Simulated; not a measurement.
Consider SnSe2 (layers cut from the bulk crystal).

The cell holds 9 atoms: 6 Se and 3 Sn. Cell: a = 3.840 Å, b = 3.840 Å, c = 53.500 Å, α = 90.0°, β = 90.0°, γ = 120.0°. It derives from SnSe2. Regions: layer 1, 3 atoms (2 Se and 1 Sn); layer 2, 3 atoms (2 Se and 1 Sn); layer 3, 3 atoms (2 Se and 1 Sn). Vacuum lies along c.

```xyz
9
Lattice="3.8398 0.0000 0.0000 -1.9199 3.3254 0.0000 0.0000 0.0000 53.5000" Properties=species:S:1:pos:R:3
Se    0.0000    2.2169   19.1639
Sn    0.0000    0.0000   20.7573
Se    1.9199    1.1085   22.3508
Se    0.0000    2.2169   25.1583
Sn    0.0000    0.0000   26.7500
Se    1.9199    1.1085   28.3417
Se    0.0000    2.2169   31.1492
Sn    0.0000    0.0000   32.7427
Se    1.9199    1.1085   34.3361
```

The structure was relaxed with PBE-D3(BJ). At the settings of the band run the largest force is still 0.10 eV/Å. The runs that relaxed it are not among those shown.

Gaps computed with an electronic-structure code without a self-energy: PBE 0.64 eV, PBE+SOC 0.63 eV and HSE06 1.27 eV.

**Question.** Estimate the G0W0@PBE gap with 6×6×1 mesh, 812 empty bands, screening to 65 eV, PAW set soft_1 files.

About 1.19 eV: on its mesh the run moves the gap from 0.69 eV by +0.54 eV, and the mesh misses the edges by 0.04 eV. Among the scalar-relativistic levels given, HSE06 is nearest (+0.08 eV). Bands and cutoff are finite, so the gap is not at the basis limit. The miss can reach some tenths of an eV and take either sign; the mesh is an error of its own. The mesh in the plane is coarse for a sheet; gap and any exciton binding can still move on denser ones. The many-body steps are scalar-relativistic: spin-orbit coupling is not in them.

Wall times in the study that this comes from, which may hold more runs than are used here (SnSe2, 9 atoms, k-mesh 6×6×1, cutoff 420 eV), all on 1 × NVIDIA H100 80GB HBM3 (shared by up to 6 runs) with 2 threads of AMD EPYC 7R13 (Zen 3), shared host:

| run | level | empty bands | screening cutoff | frequencies | wall time |
| --- | --- | --- | --- | --- | --- |
| SCF and bands | PBE | – | – | – | 12 s |
| G0W0 | PBE | 812 | 65 eV | contour deformation | 1.9 min |
| SCF and bands | HSE06 | – | – | – | 2 min |
| SCF and bands | PBE, spin-orbit | – | – | – | 15 s |

[Paths, hosts, dates, memory and timing lines, banners, echoed tables and standing remarks are left out of the program output.]

[Logs are printed without paths, hosts, clocks, repeated set-up lines and the standing remarks that a program may print on its own settings, such as how far it seeks lower states.]

[Runs of the session that timed out or met a known fault of the program may be left out.]

[Cells called generated may have been cut or substituted from an entry of the Crystallography Open Database or the Materials Project.]

[Hosts, paths, dates, database ids (printed as entryN), source tags and the programs' standing remarks are cut or masked in the printed files.]
